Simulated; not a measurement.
# GaIr (Pm-3m): phonon inputs changed, part 2 of 2

Which inputs matter for the phonons of GaIr (Pm-3m), and which break the run?

DFT PBEsol, scalar-relativistic, plane waves, norm-conserving pseudopotentials.

So far, highest frequency on the path or at a solved wavevector (cm⁻¹): step 3 (phonons on a q mesh) 262.

### 4. Test: another q mesh

The change under test: another q mesh. The response couples k to k + q. Against the base run the input also has a cap on SCF iterations.

Contents of input.yaml:

```yaml
crystal:
  lattice:
    - [3.0204357621, 0.0, 0.0]
    - [0.0, 3.0204357621, 0.0]
    - [0.0, 0.0, 3.0204357621]
  atoms:
    - { symbol: Ga, position: [0.0, 0.0, 0.0] }
    - { symbol: Ir, position: [0.5, 0.5, 0.5] }
kpoints:
  mp_grid: { grid: [12, 12, 12] }
hamiltonian:
  xc: pbesol
  pseudopotentials: { kind: nc }
scf:
  occupations: { method: methfessel_paxton, width: 0.15 }
  max_iter: 50
output:
  eigenvalues: true
phonons:
  method: dfpt
  qmesh: [5, 5, 5]
  temperatures: { t_max: 1000, t_step: 50 }
  qpath:
    path:
      - [[0.0, 0.0, 0.0], [0.0, 0.5, 0.0], [0.5, 0.5, 0.0], [0.0, 0.0, 0.0], [0.5, 0.5, 0.5], [0.0, 0.5, 0.0]]
      - [[0.5, 0.5, 0.5], [0.5, 0.5, 0.0]]
    npoints: 10
```

On the command line:

```sh
$ dft run input.yaml --threads 4 --pin off --max-ram 7168MiB --backend cpu --events-out ev --progress --plain --runs-dir out
```

Numbers of over 12 decimals in the logs are rounded to 6 here.

The log of the run:

```text
Warning: the 12x12x12 k mesh does not hold 124 of the 125 requested q, among them q = (0, 0, 0.2) of phonons.qmesh (the mesh's divisions times q: (0, 0, 2.400000)), which it misses, and the deck smears. If the converged state has partly filled bands (fractional occupations, or a band filled at one k or k + q and empty at another: a metal; a gapped crystal whose smearing reaches a band edge, as Fermi-Dirac does for a gap under about twenty widths; or one whose k mesh leaves the Fermi level beyond a band edge at some k + q) the run will refuse this, after the SCF or at the pair pass of the first q whose k + q partners show such bands. [rest of the remark cut]
Warning: the 12x12x12 k mesh does not hold 124 of the 125 requested q, among them q = (0, 0, 0.2) of phonons.qmesh (the mesh's divisions times q: (0, 0, 2.400000)), which it misses. Where each spin channel of the converged state fills one whole number of bands, its own, at every k and k + q (a gapped crystal under scf.occupations.method: fixed, without spin polarisation, is such a state), the run solves such a q all  [...]
Engine: dft, x86_64-unknown-linux-gnu
Pseudopotentials: kind: nc
Pseudopotential: Ga, nc, valence charge 13, recommended cutoff 1088.45545 eV (normal), Ga.nc.paw (PseudoDojo's, or run here from an input of PseudoDojo's: the run reads no file of this project's for it)
Pseudopotential: Ir, nc, valence charge 17, recommended cutoff 925.187132 eV (normal), Ir.nc.paw (PseudoDojo's, or run here from an input of PseudoDojo's: the run reads no file of this project's for it)
Functional definition: PBEsol
  exchange = pbesol_x
  correlation = pbesol_c
Crystal: 2 atoms, lattice volume = 27.556 Å³
Basis set: ecut = 1088.45545 eV (smoothed over ±3.0 %; plane waves to 1132.4 eV, density to 4529.7 eV), 2373 PW (Γ), exchange–correlation on 72×72×72 points (8 copies of the dense FFT grid, shifted against one another)
Bands: 19, of which v1, the nominal top of the filled ones, is band 15 counted from 1 (14 counted from 0)
Symmetry: 48 space group operations
k-points: 196 of 1728 (irreducible under 8 space group operations, time reversal used)
Non-local potential: Ga, projectors of the file, l = 0: 2, l = 1: 2, l = 2: 2
Non-local potential: Ir, projectors of the file, l = 0: 2, l = 1: 2, l = 2: 2, l = 3: 2
Initial density: superposition of atomic densities (chi_scale 0.1, normalization cell, long waves kept (reshape's long-wave potential 0.00 eV rms))
Initial wavefunctions: pseudopotential atomic-orbital guess
Functional: x = pbesol(κ = 0.804, μ = 0.123457), c = pbesol(β = 0.046)
SCF iter   1: F=—  HF=-5204.184113 eV  |F-HF|=—  |Δ(HF+E_count)|=         —  Δρ=4.71e-2  dr2=3.98e-1  ethr=3.10e-3  ⟨swp⟩=4.9  Hψ=15891  notcnv=0
[...]
SCF iter   8: F=—  HF=-5204.081368 eV  |F-HF|=—  |Δ(HF+E_count)|=  6.88e-10  S|Δr|=    0.00e0  Δρ=8.37e-7  dr2=8.31e-11  ethr=2.48e-11  ⟨swp⟩=2.1  Hψ=6270  notcnv=0
SCF iter   9: F=-5204.081368 eV  HF=-5204.081368 eV  |F-HF|=9.09e-13  |Δ(HF+E_count)|=  9.09e-13  S|Δr|=    0.00e0  Δρ=1.23e-7  dr2=1.09e-12  ethr=1.00e-12  ⟨swp⟩=6.0  Hψ=18538  notcnv=0
SCF 1 converged in 9 iterations: F = -5204.081368 eV  dr2 = 1.09e-12
k-points: 84 of 1728
[...]
eigensolver tolerance schedule: the retry pair's looser diagonalisation over-reported the residual by 126744.15 of it (diagonalisation noise at an unbounded share of the residual, at the tolerance the schedule requests for it); recorded, not acted on — ethr = c·dr2/N_el stays at c = 1.0e-1
[...]
SCF 2 converged in 6 iterations: F = -5204.081368 eV  dr2 = 5.93e-12
phonons: the bands overlap, so this run is a metal and interpolates without the dipole-dipole term. If the crystal is really an insulator or semiconductor, its LO-TO splitting is missing
DFPT response loops at Γ: preconditioner auto → Kerker (q_TF=auto, 2.767 Å⁻¹) (partly filled bands, converged f_vac=0.000); β = 1.00, the filter's whole step (`scf.mixing.beta` (0.50) is not read by the response loops under this deck's `scf.mixing.preconditioner`; to damp them name `kerker` or `kerker_dos`, under which they read `scf.mixing.beta`, and type it under 1.00, their step now; both keys bind the ground state too); Broyden in place of MSR1
Step failed. What follows is not a result of the run: it is the report of the last solve that finished, which converged after 9 SCF iterations.
Free energy (F): -5204.081368 eV
Harris-Foulkes:  -5204.081368 eV  (|F-HF|=9.09e-13)
Internal energy: -5204.084601 eV  (E = F + TS)
E sigma→0 (E₀):  -5204.082176 eV
Entropy (-TS):   0.003232 eV (1.616 meV/atom)
Fermi energy:    21.407475 eV
--- Per-component energies (eV) ---
  E_band       = -50.617705
  E_kinetic    = 2590.046162
  E_local      = -2679.620316  (includes V_loc(G=0)·N_el)
  E_nonlocal   = -874.926340
  E_hartree    = 853.241445
  E_xc         = -1150.328190
  E_vxc        = -792.600141  (∫ρ·V_xc dr)
  E_ewald      = -3942.497361
  E_smearing   = 0.003232  (= −TS)
  E_closure    = -0.000000  (closes the sum)
  Σ components = -5204.081368   (vs F -5204.081368, Δ=0.00e0)
--- Band table (eV; the first three rows and the last of 196) ---
  k-point 0: bands = [... 11 lower, 16.2081, 19.9227, 19.9227, 19.9227, 25.1419, 25.1419, 25.1419, 30.5750]
  k-point 1: bands = [... 11 lower, 16.2439, 19.6996, 19.6996, 19.9260, 24.3888, 25.5015, 25.5015, 31.1366]
  k-point 2: bands = [... 11 lower, 16.2871, 19.1872, 19.1872, 19.9354, 22.9915, 26.4258, 26.4258, 31.7960]
  k-point 195: bands = [... 11 lower, 14.7060, 19.6443, 21.2828, 21.2828, 24.8077, 24.8077, 24.8077, 27.6185]
End of that report.
Error: the 12x12x12 k mesh cannot serve 124 of the 125 requested q, among them q = (0, 0, 0.2) of phonons.qmesh (the mesh's divisions times q: (0, 0, 2.400000)), which it misses, and this state has partly filled bands (fractional occupations, or a band filled at one k or k + q and empty at another: a metal; a gapped crystal whose smearing reaches a band edge, as Fermi-Dirac does for a gap under about twenty widths; or one whose k mesh leaves the Fermi level beyond a band edge at some k + q). For such a state the DFPT dynamical matrix is right only where every k + q is again a mesh point; [rest of the remark cut]
```

Run time: 15 s. Hardware: 4 threads of AMD EPYC 7R43, shared host; peak memory 1.5 GiB.

The run ended with an error after its SCF cycle had converged; no result of it is taken.

The fault put into the input: a q mesh that the k mesh doesn't hold.

### 5. Test: Gaussian smearing 0.01 eV

The change under test: Gaussian smearing 0.01 eV. Smearing changes how the states near the Fermi level or the gap screen a displacement. Against the base run the input also has a 2×2×2 q mesh.

input.yaml: that of step 4 with these lines changed.

```diff
@@ -14,4 +14,3 @@
 scf:
-  occupations: { method: methfessel_paxton, width: 0.15 }
-  max_iter: 50
+  occupations: { method: gaussian, width: 0.01 }
 output:
@@ -20,3 +19,3 @@
   method: dfpt
-  qmesh: [5, 5, 5]
+  qmesh: [2, 2, 2]
   temperatures: { t_max: 1000, t_step: 50 }
```

The log of the run:

```text
[...]
Crystal: 2 atoms, lattice volume = 27.556 Å³
Basis set: ecut = 1088.45545 eV, 2301 PW (Γ), exchange–correlation on 72×72×72 points (8 copies of the dense FFT grid, shifted against one another)
Bands: 19, of which v1, the nominal top of the filled ones, is band 15 counted from 1 (14 counted from 0)
Symmetry: 48 space group operations
k-points: 84 of 1728
[...]
SCF iter   1: F=—  HF=-5204.184066 eV  |F-HF|=—  |Δ(HF+E_count)|=         —  Δρ=4.68e-2  dr2=3.94e-1  ethr=3.10e-3  ⟨swp⟩=5.0  Hψ=7059  notcnv=0
[...]
SCF iter   9: F=-5204.082156 eV  HF=-5204.082156 eV  |F-HF|=9.09e-13  |Δ(HF+E_count)|=  5.46e-12  Δρ=7.51e-8  dr2=4.50e-13  ethr=1.00e-12  ⟨swp⟩=5.9  Hψ=7290  notcnv=0
SCF 1 converged in 9 iterations: F = -5204.082156 eV  dr2 = 4.50e-13
[...]
SCF iter   4: F=-5204.082156 eV  HF=-5204.082156 eV  |F-HF|=5.46e-12  |Δ(HF+E_count)|=  7.28e-12  Δρ=2.70e-7  dr2=7.07e-12  ethr=1.00e-12  ⟨swp⟩=1.7  Hψ=3616  notcnv=0
SCF 2 converged in 4 iterations: F = -5204.082156 eV  dr2 = 7.07e-12
[...]
SCF converged after 9 iterations
Free energy (F): -5204.082156 eV
[...]
Internal energy: -5204.082082 eV  (E = F + TS)
E sigma→0 (E₀):  -5204.082119 eV
Entropy (-TS):   -0.000074 eV (-0.037 meV/atom)
Fermi energy:    21.365787 eV
[...]
--- Band table (eV; the first three rows and the last of 84) ---
  k-point 0: bands = [... 11 lower, 16.2065, 19.9208, 19.9208, 19.9208, 25.1426, 25.1426, 25.1426, 30.5753]
  k-point 1: bands = [... 11 lower, 16.2423, 19.6978, 19.6978, 19.9242, 24.3893, 25.5021, 25.5021, 31.1370]
  k-point 2: bands = [... 11 lower, 16.2854, 19.1856, 19.1856, 19.9335, 22.9917, 26.4262, 26.4262, 31.7963]
  k-point 83: bands = [... 11 lower, 14.7054, 19.6461, 21.2803, 21.2803, 24.8072, 24.8072, 24.8072, 27.6174]
[...]
ASR residual: 2.312e-5 → 0.000e0 eV/Å²; symmetrization residual: 1.440e-5 eV/Å²
  ASR residual per site (eV/Å²): 2.31e-5 5.85e-6
  Γ frequencies (cm⁻¹): 0.00 0.00 0.00 177.59 177.59 177.59
--- Phonons (arbitrary-q DFPT): 4 irreducible q on the 2×2×2 mesh ---
[...]
interpolated dispersion: 62 rows × 6 modes
[...]
```

Elapsed: 2.5 min, on 4 threads; peak memory 1.7 GiB.

Numbers from this step:

| Item | Value |
| --- | --- |
| sum-rule residual before enforcement | 2.31e-5 eV/Å² |
| highest frequency on the path or at a solved wavevector | 263.8 cm⁻¹ |
| mean frequency | 154.6 cm⁻¹ |
| highest optical mode at the zone centre (no LO-TO term) | 177.6 cm⁻¹ |
| lowest optical zone-centre mode | 177.6 cm⁻¹ |
| lowest mode on the q mesh (acoustic modes at Γ apart) | 88.65 cm⁻¹ |

Frequencies (cm⁻¹) solved at each irreducible wavevector; negative means imaginary. Frequencies by wavevector, by row:

```tsv
q in reciprocal lattice units	star	mode 1	mode 2	mode 3	mode 4	mode 5	mode 6
0 0 0	1	0	0	0	177.6	177.6	177.6
0 0 -0.5	3	88.7	88.7	160.3	170	170	263.8
0 -0.5 -0.5	3	103.9	106.9	106.9	149.6	229.5	229.5
-0.5 -0.5 -0.5	1	145.5	145.5	145.5	210.7	210.7	210.7
```

Patterns of degenerate modes are one choice out of their space. The modes at Γ (shares of kinetic energy by element, %):

```tsv
mode	frequency (cm⁻¹)	symmetry	Ga %	Ir %
1	0.0	acoustic	27	73
2	0.0	acoustic	27	73
3	0.0	acoustic	27	73
4	177.6	T1u	73	27
5	177.6	T1u	73	27
6	177.6	T1u	73	27
```

With Gaussian smearing 0.01 eV the modes at Γ move by up to 0.2 cm⁻¹.

### 6. Test: response accuracy low

The change under test: response accuracy low. The key sets when the response loops end. Against the base run the input also has a 2×2×2 q mesh.

input.yaml: that of step 5 with these lines changed.

```diff
@@ -14,3 +14,3 @@
 scf:
-  occupations: { method: gaussian, width: 0.01 }
+  occupations: { method: methfessel_paxton, width: 0.15 }
 output:
@@ -26 +26,2 @@
     npoints: 10
+  response_accuracy: low
```

The log of the run:

```text
[...]
Crystal: 2 atoms, lattice volume = 27.556 Å³
Basis set: ecut = 1088.45545 eV, 2301 PW (Γ), exchange–correlation on 72×72×72 points (8 copies of the dense FFT grid, shifted against one another)
Bands: 19, of which v1, the nominal top of the filled ones, is band 15 counted from 1 (14 counted from 0)
Symmetry: 48 space group operations
k-points: 84 of 1728
[...]
SCF iter   1: F=—  HF=-5204.184186 eV  |F-HF|=—  |Δ(HF+E_count)|=         —  Δρ=4.71e-2  dr2=3.99e-1  ethr=3.10e-3  ⟨swp⟩=4.9  Hψ=6838  notcnv=0
[...]
SCF iter   9: F=-5204.081402 eV  HF=-5204.081402 eV  |F-HF|=1.82e-12  |Δ(HF+E_count)|=  1.18e-11  S|Δr|=    0.00e0  Δρ=7.53e-8  dr2=3.30e-13  ethr=1.00e-12  ⟨swp⟩=6.0  Hψ=7795  notcnv=0
SCF 1 converged in 9 iterations: F = -5204.081402 eV  dr2 = 3.30e-13
[...]
SCF iter   5: F=-5204.081402 eV  HF=-5204.081402 eV  |F-HF|=4.55e-12  |Δ(HF+E_count)|=  1.82e-12  S|Δr|=    0.00e0  Δρ=3.00e-7  dr2=8.36e-12  ethr=1.00e-12  ⟨swp⟩=2.0  Hψ=2657  notcnv=0
SCF 2 converged in 5 iterations: F = -5204.081402 eV  dr2 = 8.36e-12
[...]
SCF converged after 9 iterations
[...]
Free energy (F): -5204.081402 eV
[...]
Internal energy: -5204.084634 eV  (E = F + TS)
E sigma→0 (E₀):  -5204.082210 eV
Entropy (-TS):   0.003232 eV (1.616 meV/atom)
Fermi energy:    21.407474 eV
[...]
--- Band table (eV; the first three rows and the last of 84) ---
  k-point 0: bands = [... 11 lower, 16.2081, 19.9227, 19.9227, 19.9227, 25.1419, 25.1419, 25.1419, 30.5750]
  k-point 1: bands = [... 11 lower, 16.2439, 19.6996, 19.6996, 19.9260, 24.3888, 25.5015, 25.5015, 31.1366]
  k-point 2: bands = [... 11 lower, 16.2871, 19.1872, 19.1872, 19.9354, 22.9915, 26.4258, 26.4258, 31.7960]
  k-point 83: bands = [... 11 lower, 14.7060, 19.6443, 21.2828, 21.2828, 24.8077, 24.8077, 24.8077, 27.6185]
[...]
ASR residual: 3.273e-4 → 0.000e0 eV/Å²; symmetrization residual: 1.678e-5 eV/Å²
  ASR residual per site (eV/Å²): 2.13e-4 3.27e-4
  Γ frequencies (cm⁻¹): 0.00 0.00 0.00 177.34 177.34 177.34
--- Phonons (arbitrary-q DFPT): 4 irreducible q on the 2×2×2 mesh ---
[...]
interpolated dispersion: 62 rows × 6 modes
[...]
```

Elapsed: 2.5 min, on 4 threads; peak memory 1.7 GiB; 9 min of CPU time.

This step gave:

```yaml
sum_rule_residual_before_enforcement: 3.27e-4 eV/Å²
highest_frequency_on_the_path_or_at_a_solved_wavevector: 261.7 cm⁻¹
mean_frequency: 154.2 cm⁻¹
highest_optical_mode_at_the_zone_centre_no_lo_to_term: 177.3 cm⁻¹
lowest_optical_zone_centre_mode: 177.3 cm⁻¹
lowest_mode_on_the_q_mesh_acoustic_modes_at_gamma_apart: 87.05 cm⁻¹
```

Frequencies (cm⁻¹) solved at each irreducible wavevector; negative means imaginary. Frequencies by wavevector, by row:

```tsv
q in reciprocal lattice units	star	mode 1	mode 2	mode 3	mode 4	mode 5	mode 6
0 0 0	1	0	0	0	177.3	177.3	177.3
0 0 -0.5	3	87	87	160.5	169.8	169.8	261.7
0 -0.5 -0.5	3	103.5	107.7	107.7	149.5	229.4	229.4
-0.5 -0.5 -0.5	1	144.1	144.1	144.1	210.7	210.7	210.7
```

Patterns of degenerate modes are one choice out of their space. The modes at Γ (shares of kinetic energy by element, %):

```tsv
mode	frequency (cm⁻¹)	symmetry	Ga %	Ir %
1	0.0	acoustic	27	73
2	0.0	acoustic	27	73
3	0.0	acoustic	27	73
4	177.3	T1u	73	27
5	177.3	T1u	73	27
6	177.3	T1u	73	27
```

With response accuracy low the modes at Γ move by less than 0.1 cm⁻¹.

### 7. Test: first element's mass doubled

The change under test: first element's mass doubled. Force constants stay, and frequencies scale with the masses. Against the base run the input also has a 2×2×2 q mesh.

input.yaml: that of step 6 with these lines changed.

```diff
@@ -26,2 +26,2 @@
     npoints: 10
-  response_accuracy: low
+  masses: [{ species: Ga, mass: 139.446 }]
```

The log of the run:

```text
[...]
Crystal: 2 atoms, lattice volume = 27.556 Å³
Basis set: ecut = 1088.45545 eV, 2301 PW (Γ), exchange–correlation on 72×72×72 points (8 copies of the dense FFT grid, shifted against one another)
Bands: 19, of which v1, the nominal top of the filled ones, is band 15 counted from 1 (14 counted from 0)
Symmetry: 48 space group operations
k-points: 84 of 1728
[...]
SCF iter   1: F=—  HF=-5204.184186 eV  |F-HF|=—  |Δ(HF+E_count)|=         —  Δρ=4.71e-2  dr2=3.99e-1  ethr=3.10e-3  ⟨swp⟩=4.9  Hψ=6838  notcnv=0
[...]
SCF iter   9: F=-5204.081402 eV  HF=-5204.081402 eV  |F-HF|=1.82e-12  |Δ(HF+E_count)|=  1.18e-11  S|Δr|=    0.00e0  Δρ=7.53e-8  dr2=3.30e-13  ethr=1.00e-12  ⟨swp⟩=6.0  Hψ=7795  notcnv=0
SCF 1 converged in 9 iterations: F = -5204.081402 eV  dr2 = 3.30e-13
[...]
SCF iter   5: F=-5204.081402 eV  HF=-5204.081402 eV  |F-HF|=4.55e-12  |Δ(HF+E_count)|=  1.82e-12  S|Δr|=    0.00e0  Δρ=3.00e-7  dr2=8.36e-12  ethr=1.00e-12  ⟨swp⟩=2.0  Hψ=2657  notcnv=0
SCF 2 converged in 5 iterations: F = -5204.081402 eV  dr2 = 8.36e-12
[...]
SCF converged after 9 iterations
[...]
Free energy (F): -5204.081402 eV
[...]
Internal energy: -5204.084634 eV  (E = F + TS)
E sigma→0 (E₀):  -5204.082210 eV
Entropy (-TS):   0.003232 eV (1.616 meV/atom)
Fermi energy:    21.407474 eV
[...]
--- Band table (eV; the first three rows and the last of 84) ---
  k-point 0: bands = [... 11 lower, 16.2081, 19.9227, 19.9227, 19.9227, 25.1419, 25.1419, 25.1419, 30.5750]
  k-point 1: bands = [... 11 lower, 16.2439, 19.6996, 19.6996, 19.9260, 24.3888, 25.5015, 25.5015, 31.1366]
  k-point 2: bands = [... 11 lower, 16.2871, 19.1872, 19.1872, 19.9354, 22.9915, 26.4258, 26.4258, 31.7960]
  k-point 83: bands = [... 11 lower, 14.7060, 19.6443, 21.2828, 21.2828, 24.8077, 24.8077, 24.8077, 27.6185]
[...]
ASR residual: 1.730e-4 → 0.000e0 eV/Å²; symmetrization residual: 3.480e-5 eV/Å²
  ASR residual per site (eV/Å²): 5.72e-5 1.73e-4
  Γ frequencies (cm⁻¹): 0.00 0.00 0.00 141.11 141.11 141.11
--- Phonons (arbitrary-q DFPT): 4 irreducible q on the 2×2×2 mesh ---
[...]
interpolated dispersion: 62 rows × 6 modes
[...]
```

Elapsed: 2.7 min, on 4 threads; peak memory 1.7 GiB; 9.7 min of CPU time.

Numbers from this step:

```
sum-rule residual before enforcement                    : 1.73e-4 eV/Å²
highest frequency on the path or at a solved wavevector : 190.4 cm⁻¹
mean frequency                                          : 126.8 cm⁻¹
highest optical mode at the zone centre (no LO-TO term) : 141.1 cm⁻¹
lowest optical zone-centre mode                         : 141.1 cm⁻¹
```

Frequencies (cm⁻¹) solved at each irreducible wavevector; negative means imaginary. Frequencies by wavevector, by row:

```tsv
q in reciprocal lattice units	star	mode 1	mode 2	mode 3	mode 4	mode 5	mode 6
0 0 0	1	0	0	0	141.1	141.1	141.1
0 0 -0.5	3	87	87	120.1	120.1	160.5	185.1
0 -0.5 -0.5	3	91.8	91.8	103.5	105.7	190.4	190.4
-0.5 -0.5 -0.5	1	144.1	144.1	144.1	149	149	149
```

With first element's mass doubled the modes at Γ move by up to 36.2 cm⁻¹.

### 8. Summary of results

```yaml
highest_optical_mode_at_the_zone_centre_no_lo_to_term_base: 177 cm⁻¹
lowest_optical_zone_centre_mode_base: 177 cm⁻¹
highest_optical_mode_at_the_zone_centre_no_lo_to_term_gaussian_smearing_0p01_ev: 178 cm⁻¹
lowest_optical_zone_centre_mode_gaussian_smearing_0p01_ev: 178 cm⁻¹
highest_optical_mode_at_the_zone_centre_no_lo_to_term_response_accuracy_low: 177 cm⁻¹
lowest_optical_zone_centre_mode_response_accuracy_low: 177 cm⁻¹
highest_optical_mode_at_the_zone_centre_no_lo_to_term_first_element_s_mass_doubled: 141 cm⁻¹
lowest_optical_zone_centre_mode_first_element_s_mass_doubled: 141 cm⁻¹
```

What this shows: Of the tests that ran, the largest move (36.2 cm⁻¹) comes with first element's mass doubled. With another q mesh the run ended with an error: a q mesh that the k mesh doesn't hold. With Gaussian smearing 0.01 eV the modes at Γ move by up to 0.2 cm⁻¹. With response accuracy low the modes at Γ move by less than 0.1 cm⁻¹. With first element's mass doubled the modes at Γ move by up to 36.2 cm⁻¹. With no gap, or one that is small against the smearing, the frequencies hang on the k mesh and the smearing, most of all near Kohn anomalies. Spin-orbit coupling is left out, which can matter for the heavy elements here. These are harmonic frequencies at zero temperature: anharmonic shifts, linewidths and thermal expansion are left out.

[Logs are printed without paths, hosts, clocks, repeated set-up lines and the standing remarks that a program may print on its own settings, such as how far it seeks lower states.]

[Hosts, paths, dates, database ids (printed as entryN), source tags and the programs' standing remarks are cut or masked in the printed files.]
